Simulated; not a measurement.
# The complex V_Si-V_C (Si site 2) axial in SiC (P6_3mc) at charge 0

One charge state (0) of a complex in SiC (P6_3mc), run in a cell of 96 host atoms with 1 Si and 1 C taken out.

Method: plane-wave PAW DFT, PBE; relaxation and single points of a defect supercell.

### Step 1. Set-up

The cell holds 94 atoms: 47 Si and 47 C. Its edges and angles: a = 10.718 Å, b = 10.718 Å, c = 10.129 Å, α = 90.0°, β = 90.0°, γ = 120.0°. It derives from SiC (space group P6_3mc). Nearest the centre at fractional (0.667, 0.500, 0.844): Si81 at 2.38 Å, Si59 at 2.38 Å, Si83 at 2.38 Å, C87 at 2.39 Å, C65 at 2.39 Å, C89 at 2.39 Å, C93 at 3.24 Å, C24 at 3.24 Å.

The host's dielectric constants go in as inputs: (7.02, 7.02, 7.32) for the electrons alone, (10.34, 10.34, 11.03) with the ions, from a response run on this crystal (DFPT, PBE) at that run's own cell.

The cell's shortest repeat is 10.1 Å.

The run is spin-polarised, with the moment locked to 2 μB.

### Step 2. Geometry, PBE

Random displacements of about 0.05 Å break the site symmetry at the start, so that the relaxation can reach a distorted minimum if there is one. Forces are taken at the zone centre alone. The moment is locked at 2 μB to get this spin state; other moments, where tried, are runs of their own.

Input file q0_M2.relax_smeared/input.yaml:

```yaml
crystal:
  lattice:
    - [4.6411886, 2.67959149, 0.0]
    - [-4.6411886, 2.67959149, 0.0]
    - [0.0, 0.0, 10.12929976]
  atoms:
    - { symbol: Si, position: [0.0, 0.0, 0.49984705] }
    - { symbol: Si, position: [0.33333333, 0.66666667, 0.49984705] }
    - { symbol: Si, position: [0.66666667, 0.33333333, 0.49984705] }
    - { symbol: Si, position: [0.0, 0.66666667, 0.24990202] }
    - { symbol: Si, position: [0.33333333, 0.33333333, 0.24990202] }
    - { symbol: Si, position: [0.66666667, 0.0, 0.24990202] }
    - { symbol: Si, position: [0.0, 0.33333333, 0.74990194] }
    - { symbol: Si, position: [0.33333333, 0.0, 0.74990194] }
    - { symbol: Si, position: [0.66666667, 0.66666667, 0.74990194] }
    - { symbol: Si, position: [0.0, 0.0, 0.99984698] }
    - { symbol: Si, position: [0.33333333, 0.66666667, 0.99984698] }
    - { symbol: Si, position: [0.66666667, 0.33333333, 0.99984698] }
    - { symbol: C, position: [0.0, 0.0, 0.18730022] }
    - { symbol: C, position: [0.33333333, 0.66666667, 0.18730022] }
    - { symbol: C, position: [0.66666667, 0.33333333, 0.18730022] }
    - { symbol: C, position: [0.0, 0.0, 0.68730009] }
    - { symbol: C, position: [0.33333333, 0.66666667, 0.68730009] }
    - { symbol: C, position: [0.66666667, 0.33333333, 0.68730009] }
    - { symbol: C, position: [0.0, 0.66666667, 0.43794092] }
    - { symbol: C, position: [0.33333333, 0.33333333, 0.43794092] }
    - { symbol: C, position: [0.66666667, 0.0, 0.43794092] }
    - { symbol: C, position: [0.0, 0.33333333, 0.93794079] }
    - { symbol: C, position: [0.33333333, 0.0, 0.93794079] }
    - { symbol: C, position: [0.66666667, 0.66666667, 0.93794079] }
  supercell: [2, 2, 1]
  defects: [{ vacancy: 79 }, { vacancy: 94 }]
basis:
  ecutwfc: 420
  xc_grid: 2
hamiltonian:
  xc: pbe
kpoints:
  mp_grid: { grid: [1, 1, 1] }
magnetization:
  spin_polarized: true
  initial_magnetization: 2
  spin_locking: { lock_magnetization: hard }
scf:
  occupations: { method: fermi_dirac, width: 0.01 }
  max_iter: 60
output:
  forces: true
  charged_corrections:
    epsilon: [7.02, 7.02, 7.32]
    static_epsilon: [10.34, 10.34, 11.03]
    defect_position: [0.666667, 0.5, 0.843921]
relax:
  f_tol: 0.01
  max_steps: 80
  random_displacement: { amplitude: 0.05, seed: 6171 }
checkpoint:
  write: "../q0_M2.relax_smeared.run"
  compress: false
  write_wavefunctions: true
  write_every: 100000
```

Command:

```console
> dft run input.yaml --threads 4 --pin off --max-ram 9420MiB --backend cpu --events-out ev --progress --plain --runs-dir out
```

Numbers of over 12 decimals in the logs are rounded to 6 here.

Log:

```text
[... repeated set-up lines and file paths are left out, and long positions are rounded to six places ...]
Engine: dft, aarch64-unknown-linux-gnu
Pseudopotentials: kind: paw
Pseudopotential: Si, paw, valence charge 4, recommended cutoff 420 eV (normal), Si.paw
Pseudopotential: C, paw, valence charge 4, recommended cutoff 420 eV (normal), C.paw
Functional definition: PBE
  parameter kappa = 0.804
  parameter beta = 0.066725
  exchange = pbe_x(kappa = kappa, mu = beta*pi^2/3)
  correlation = pbe_c(beta = beta)
Crystal: 94 atoms, lattice volume = 1007.783 Å³
Basis set: ecut = 420 eV, 19671 PW (Γ), exchange–correlation on 144×144×144 points (8 copies of the dense FFT grid, shifted against one another)
Bands: 283, of which v1, the nominal top of the filled ones, is band 188 counted from 1 (187 counted from 0)
Symmetry: 1 space group operations
k-points: 1
Non-local potential: Si, projectors of the file, l = 0: 2, l = 1: 2, l = 2: 2
Non-local potential: C, projectors of the file, l = 0: 2, l = 1: 2, l = 2: 1
PAW form: soft (Blöchl's): semilocal exchange-correlation on the pseudo side does not see the compensation charge
PAW one-centre angular grid: Si, 110 points (default); XC on 64 Gauss nodes
PAW one-centre angular grid: C, 110 points (default); XC on 64 Gauss nodes
Initial density: superposition of atomic densities (chi_scale 0.1, normalization cell)
Starting moments: Σ|m| = 2 μB on 94 of 94 sites
Initial wavefunctions: pseudopotential atomic-orbital guess
Functional: x = pbe(κ = 0.804, μ = 0.219515), c = pbe(β = 0.066725)
SCF iter   1: F=—  HF=-41767.202678 eV  |F-HF|=—  |Δ(HF+E_count)|=         —  Δρ=7.46e-2 (↑7.46e-2 ↓7.46e-2)  dr2=2.87e2  dr2_m=2.47e-1  M=2.000 μB ∫|m|=2.020 μB  β_m=0.30  ethr=3.10e-3  ⟨swp⟩=6.0  Hψ=2580  notcnv=0  defer=67
preconditioner: auto → Resta (q_TF=auto, 2.315 Å⁻¹)  ε∞=4.3  [insulator: Δε(μ)=0.057 eV  Ē_g=12.554 eV  σ=0.010 eV  W_gap=0.89  n_scr=210 (ndim 8)  ℏωp=22.7 eV  f_vac=0.000  D(μ)=10.40/eV (n_scr^D=46)  ε∞_Penn≈4.3]
spin=Collinear: Resta preconditioning applied to the charge; magnetization (m = ρ↑ − ρ↓) channel mixes plain (no charge-response kernel on spin).
SCF iter   2: F=—  HF=-41707.718929 eV  |F-HF|=—  |Δ(HF+E_count)|=    5.95e1  Δρ=4.09e-2 (↑4.07e-2 ↓4.09e-2)  dr2=8.05e1  dr2_m=3.06e-1  M=2.000 μB ∫|m|=2.040 μB  β_m=0.46  ethr=3.10e-3  ⟨swp⟩=3.0  Hψ=1060  notcnv=0  defer=172
SCF iter   3: F=—  HF=-41685.878496 eV  |F-HF|=—  |Δ(HF+E_count)|=    2.18e1  Δρ=1.24e-2 (↑1.23e-2 ↓1.24e-2)  dr2=4.88e0  dr2_m=3.27e-2  M=2.000 μB ∫|m|=2.091 μB  β_m=0.54  ethr=3.10e-3  ⟨swp⟩=3.0  Hψ=1036  notcnv=0  defer=178
SCF iter   4: F=—  HF=-41685.288308 eV  |F-HF|=—  |Δ(HF+E_count)|=   5.90e-1  Δρ=5.65e-3 (↑5.49e-3 ↓5.65e-3)  dr2=9.37e-1  dr2_m=3.86e-3  M=2.000 μB ∫|m|=2.127 μB  β_m=0.65  ethr=1.30e-3  ⟨swp⟩=2.5  Hψ=815  notcnv=0  defer=178
SCF iter   5: F=—  HF=-41685.294676 eV  |F-HF|=—  |Δ(HF+E_count)|=   6.37e-3  Δρ=1.29e-3 (↑1.17e-3 ↓1.29e-3)  dr2=9.51e-2  dr2_m=2.02e-4  M=2.000 μB ∫|m|=2.158 μB  β_m=0.63  ethr=2.49e-4  ⟨swp⟩=2.0  Hψ=680  notcnv=0  defer=178
SCF iter   6: F=—  HF=-41685.298231 eV  |F-HF|=—  |Δ(HF+E_count)|=   3.56e-3  Δρ=6.59e-4 (↑4.92e-4 ↓6.59e-4)  dr2=1.52e-2  dr2_m=3.22e-4  M=2.000 μB ∫|m|=2.164 μB  β_m=0.71  ethr=2.53e-5  ⟨swp⟩=2.5  Hψ=692  notcnv=0  defer=178
SCF iter   7: F=—  HF=-41685.302667 eV  |F-HF|=—  |Δ(HF+E_count)|=   4.44e-3  Δρ=2.39e-4 (↑1.93e-4 ↓2.39e-4)  dr2=1.47e-3  dr2_m=7.04e-5  M=2.000 μB ∫|m|=2.168 μB  β_m=0.83  ethr=4.04e-6  ⟨swp⟩=2.5  Hψ=689  notcnv=0  defer=178
SCF iter   8: F=—  HF=-41685.304916 eV  |F-HF|=—  |Δ(HF+E_count)|=   2.25e-3  Δρ=6.55e-5 (↑6.55e-5 ↓5.92e-5)  dr2=2.12e-4  dr2_m=4.26e-6  M=2.000 μB ∫|m|=2.171 μB  β_m=0.82  ethr=3.92e-7  ⟨swp⟩=2.0  Hψ=953  notcnv=0  defer=178
SCF iter   9: F=—  HF=-41685.304939 eV  |F-HF|=—  |Δ(HF+E_count)|=   2.31e-5  Δρ=2.49e-5 (↑2.18e-5 ↓2.49e-5)  dr2=3.40e-5  dr2_m=3.56e-7  M=2.000 μB ∫|m|=2.172 μB  β_m=0.75  ethr=5.64e-8  ⟨swp⟩=3.0  Hψ=726  notcnv=0  defer=178
SCF iter  10: F=—  HF=-41685.304937 eV  |F-HF|=—  |Δ(HF+E_count)|=   1.68e-6  Δρ=8.79e-6 (↑6.71e-6 ↓8.79e-6)  dr2=3.16e-6  dr2_m=8.64e-8  M=2.000 μB ∫|m|=2.172 μB  β_m=0.79  ethr=9.03e-9  ⟨swp⟩=2.0  Hψ=676  notcnv=0  defer=178
SCF iter  11: F=-41685.304938 eV  HF=-41685.304938 eV  |F-HF|=1.21e-8  |Δ(HF+E_count)|=   1.00e-6  Δρ=3.02e-6 (↑2.60e-6 ↓3.02e-6)  dr2=3.81e-7  dr2_m=1.29e-8  M=2.000 μB ∫|m|=2.172 μB  ethr=6.65e-10  ⟨swp⟩=4.0  Hψ=1317  notcnv=0
SCF 1 converged in 11 iterations: F = -41685.304938 eV  dr2 = 3.81e-7
  greatest PAW one-centre occupation: 0.674 electrons in one spin orbital (limit 2), on the C atom at site 86 (counted from 0), in its partial waves of l = 0
relax step   1: F+E_penalty+E_count = -41685.30493820 eV  Δ(F+E_penalty+E_count) = +0.000e0 eV  max|allowed force component| = 2.726e0 eV/Å  Δτ_max = 0.0000 Å  (11 SCF iters, dr2 threshold 2.50e-6 eV, accepted)
[... the SCF cycles and remarks between the steps are left out from here to the last step ...]
relax step   2: F+E_penalty+E_count = -41687.70627898 eV  Δ(F+E_penalty+E_count) = -2.401e0 eV  max|allowed force component| = 1.348e0 eV/Å  Δτ_max = 0.0751 Å  (6 SCF iters, dr2 threshold 1.00e-4 eV, accepted)
relax step   3: F+E_penalty+E_count = -41688.58849317 eV  Δ(F+E_penalty+E_count) = -8.822e-1 eV  max|allowed force component| = 1.013e-1 eV/Å  Δτ_max = 0.0824 Å  (6 SCF iters, dr2 threshold 1.00e-4 eV, accepted)
relax step   4: F+E_penalty+E_count = -41688.59188630 eV  Δ(F+E_penalty+E_count) = -3.393e-3 eV  max|allowed force component| = 1.353e-1 eV/Å  Δτ_max = 0.0271 Å  (7 SCF iters, dr2 threshold 6.41e-7 eV, accepted)
relax step   5: F+E_penalty+E_count = -41688.59449836 eV  Δ(F+E_penalty+E_count) = -2.612e-3 eV  max|allowed force component| = 2.415e-2 eV/Å  Δτ_max = 0.0139 Å  (5 SCF iters, dr2 threshold 1.14e-6 eV, accepted)
SCF iter   1: F=—  HF=-41688.593796 eV  |F-HF|=—  |Δ(HF+E_count)|=         —  Δρ=8.85e-5 (↑7.52e-5 ↓8.85e-5)  dr2=3.40e-4  dr2_m=9.50e-6  M=2.000 μB ∫|m|=2.169 μB  β_m=0.30  ethr=2.57e-7  ⟨swp⟩=5.0  Hψ=1306  notcnv=0  defer=178
SCF iter   2: F=—  HF=-41688.593750 eV  |F-HF|=—  |Δ(HF+E_count)|=   4.59e-5  Δρ=5.93e-5 (↑5.04e-5 ↓5.93e-5)  dr2=1.27e-4  dr2_m=4.98e-6  M=2.000 μB ∫|m|=2.169 μB  β_m=0.56  ethr=9.05e-8  ⟨swp⟩=1.5  Hψ=653  notcnv=0  defer=178
SCF iter   3: F=—  HF=-41688.593731 eV  |F-HF|=—  |Δ(HF+E_count)|=   1.87e-5  Δρ=1.12e-5 (↑9.23e-6 ↓1.12e-5)  dr2=3.01e-6  dr2_m=2.49e-7  M=2.000 μB ∫|m|=2.170 μB  β_m=0.66  ethr=3.39e-8  ⟨swp⟩=2.0  Hψ=676  notcnv=0  defer=178
SCF iter   4: F=—  HF=-41688.594694 eV  |F-HF|=—  |Δ(HF+E_count)|=   9.63e-4  Δρ=3.69e-6 (↑3.01e-6 ↓3.69e-6)  dr2=5.30e-7  dr2_m=1.76e-8  M=2.000 μB ∫|m|=2.170 μB  β_m=0.68  ethr=8.01e-10  ⟨swp⟩=2.0  Hψ=740  notcnv=0  defer=178
iter 5 did not close the SCF: its close was put off for a magnetic moment that had not settled (scf_convergence_deferred on its scf_iter line)
SCF iter   5: F=-41688.594694 eV  HF=-41688.594694 eV  |F-HF|=1.46e-8  |Δ(HF+E_count)|=   2.56e-8  Δρ=1.23e-6 (↑9.30e-7 ↓1.23e-6)  dr2=6.03e-8  dr2_m=1.54e-9  M=2.000 μB ∫|m|=2.170 μB  β_m=0.72  ethr=2.66e-11  ⟨swp⟩=4.0  Hψ=1612  notcnv=0
SCF iter   6: F=-41688.594694 eV  HF=-41688.594694 eV  |F-HF|=1.59e-9  |Δ(HF+E_count)|=   8.43e-9  Δρ=3.77e-7 (↑3.65e-7 ↓3.77e-7)  dr2=6.76e-9  dr2_m=1.27e-10  M=2.000 μB ∫|m|=2.170 μB  ethr=1.60e-11  ⟨swp⟩=2.0  Hψ=1443  notcnv=0
SCF 6 converged in 6 iterations: F = -41688.594694 eV  dr2 = 6.76e-9
relax step   6: F+E_penalty+E_count = -41688.59469449 eV  Δ(F+E_penalty+E_count) = -1.961e-4 eV  max|allowed force component| = 3.226e-3 eV/Å  Δτ_max = 0.0021 Å  (6 SCF iters, accepted)
NSCF: frozen V_eff on 1 k-points
the band table was solved once a step of the walk had ended and its energy, with any forces and stress, was formed, with the checks that follow a solve (2739 applications of the Hamiltonian). They found nothing against the state; [...]
SCF converged after 6 iterations
Stability checked in part: among states of this total moment the steps that led to this state did not find it unstable. No probe was made; neither looks for a lower state of another moment (fixed_total_moment; see scf.lower_state_search)
Magnetization: 2.0000 μB (189.0000 up, 187.0000 down)
Absolute magnetization: 2.1729 μB (∫|ρ↑−ρ↓|, with the PAW one-centre terms)
Spin contamination: 0.0110 ħ² per cell (⟨S²⟩ above its minimum at these occupations)
Per-site moments (μB) at R_I (Å): [(-0.000164702, 0.781681), (-0.00016465, 0.781686), (8.80975293392336e-5, 0.780556), [... 91 left out ...]
Free energy (F): -41688.594694 eV
Harris-Foulkes:  -41688.594694 eV  (|F-HF|=1.59e-9)
Internal energy: -41688.594694 eV  (E = F + TS)
E sigma→0 (E₀):  -41688.594694 eV
Fermi energy:    9.984465 (↑ 10.327268, ↓ 9.813463) eV
--- Per-component energies (eV) ---
  E_band       = 1192.549181
  E_kinetic    = 6327.005680
  E_local      = -5442.854216  (includes V_loc(G=0)·N_el)
  E_nonlocal   = 2428.510762
  E_hartree    = 1711.385214
  E_xc         = -4938.843016
  E_vxc        = -5114.215071  (∫ρ·V_xc dr)
  E_paw        = -28764.053551  (= ΣΔE_a)
  E_vpaw       = -428.669419  (= ΣTr[D̂ρ^β])
  E_aug_tail   = 0.000572  (compensation charges beyond the density's cutoff)
  E_ewald      = -13009.746139
  E_smearing   = -0.000000  (= −TS)
  E_closure    = 0.000000  (closes the sum)
  Σ components = -41688.594694   (vs F -41688.594694, Δ=0.00e0)
--- Forces (eV/Å), atoms counted from 1 ---
  atom   1  Si     0.00037900     0.00000215     0.00038342
  atom   2  Si    -0.00018606    -0.00005135     0.00022447
  [... 21 atoms left out ...]
  atom  24  C      0.00176793     0.00263533     0.00007696
  [... 34 atoms left out ...]
  atom  59  Si    -0.00217702     0.00165234     0.00093378
  [... 5 atoms left out ...]
  atom  65  C     -0.00101562     0.00016759     0.00270066
  [... 14 atoms left out ...]
  atom  80  Si     0.00225854    -0.00011684    -0.00077246
  atom  81  Si     0.00148632     0.00025032     0.00108158
  [... 1 atom left out ...]
  atom  83  Si     0.00098140    -0.00083403     0.00087741
  [... 3 atoms left out ...]
  atom  87  C      0.00081799    -0.00001689     0.00255092
  [... 1 atom left out ...]
  atom  89  C     -0.00005416    -0.00164859     0.00278690
  [... 3 atoms left out ...]
  atom  93  C      0.00322573     0.00007117     0.00018400
  atom  94  C      0.00121265    -0.00283820     0.00022875
  max |Σ_I F_I| component: 1.23e-5 eV/Å
--- Band table (eV) ---
  k-point 0 ↑: bands = ["-6.2717", "-5.1123", "-5.0874", "-4.9407", [... 275 left out ...] "16.9939", "16.9941", "17.1056", "17.1152"]
  k-point 0 ↓: bands = ["-6.2583", "-5.0929", "-5.0754", "-4.9308", [... 275 left out ...] "17.0033", "17.0035", "17.1102", "17.1282"]
--- Relaxed structure (6 steps of the walk, 6 accepted, 0 SCFs on fresh bases) ---
  F+E_penalty+E_count = -41688.59469449 eV   max|allowed force component| = 3.226e-3 eV/Å
  atoms:
    - { symbol: Si, position: [0.000206, -0.000320, 0.500340] }
    - { symbol: Si, position: [0.168076, 0.333839, 0.500342] }
    [... 21 atoms left out ...]
    - { symbol: C, position: [0.337330, 0.334055, 0.937637] }
    [... 34 atoms left out ...]
    - { symbol: Si, position: [0.667398, 0.333382, 1.002898] }
    [... 5 atoms left out ...]
    - { symbol: C, position: [0.667403, 0.322263, 0.682527] }
    [... 14 atoms left out ...]
    - { symbol: Si, position: [0.832045, 0.830713, 0.748294] }
    - { symbol: Si, position: [0.500459, 0.500367, 1.002893] }
    [... 1 atom left out ...]
    - { symbol: Si, position: [0.834331, 0.667300, 1.002892] }
    [... 3 atoms left out ...]
    - { symbol: C, position: [0.489311, 0.500361, 0.682530] }
    [... 1 atom left out ...]
    - { symbol: C, position: [0.845504, 0.678462, 0.682525] }
    [... 3 atoms left out ...]
    - { symbol: C, position: [0.503631, 0.666669, 0.937635] }
    - { symbol: C, position: [0.831169, 0.830436, 0.937635] }
```

Wall time 71 s (4 threads of Arm Neoverse V2, shared host); peak memory 1.8 GiB.

The steps of the relaxation:

| step | energy less that of the first step (eV) | largest force component (eV/Å) |
| --- | --- | --- |
| 1 | 0.0000 | 2.7264 |
| 2 | -2.4013 | 1.3477 |
| 3 | -3.2836 | 0.1013 |
| 4 | -3.2869 | 0.1353 |
| 5 | -3.2896 | 0.0242 |
| 6 | -3.2898 | 0.0032 |

The atoms that moved most (Å, from the sites as typed, ahead of the random displacement, the mean shift of all atoms taken out):

| atom | dx | dy | dz | length |
| --- | --- | --- | --- | --- |
| C89 | 0.000 | 0.123 | -0.047 | 0.131 |
| C65 | 0.106 | -0.061 | -0.047 | 0.131 |
| C87 | -0.106 | -0.061 | -0.047 | 0.131 |
| C46 | -0.003 | -0.033 | -0.002 | 0.033 |
| C24 | 0.027 | 0.019 | -0.002 | 0.033 |
| C72 | -0.030 | 0.014 | -0.002 | 0.033 |
| C70 | -0.027 | 0.019 | -0.002 | 0.033 |
| C94 | 0.003 | -0.033 | -0.002 | 0.033 |

The largest force component ends at 0.0032 eV/Å, within the tolerance of 0.01 eV/Å. The energy fell by 3.29 eV, counted from the randomly displaced start.

The atoms nearest to the centre after the run:

| atom | distance (Å) |
| --- | --- |
| Si81 | 2.403 |
| Si59 | 2.408 |
| Si83 | 2.412 |
| C87 | 2.509 |
| C65 | 2.513 |
| C89 | 2.518 |
| C24 | 3.201 |
| C93 | 3.204 |
| C70 | 3.204 |
| Si9 | 3.209 |
| C94 | 3.211 |
| C72 | 3.211 |
| Si79 | 3.213 |
| Si55 | 3.213 |
| C46 | 3.214 |
| Si80 | 3.219 |

(Continued in part 2 of 2.)

[Logs are printed without paths, hosts, clocks, repeated set-up lines and the standing remarks that a program may print on its own settings, such as how far it seeks lower states.]

[Hosts, paths, dates, database ids (printed as entryN), source tags and the programs' standing remarks are cut or masked in the printed files.]

[A defect's name tells the site on which it was built; relaxed atoms can leave that site.]

[For some hosts the program warned that the k-mesh of the response run may be too coarse for force constants and the static dielectric constant; such warnings are not shown here.]
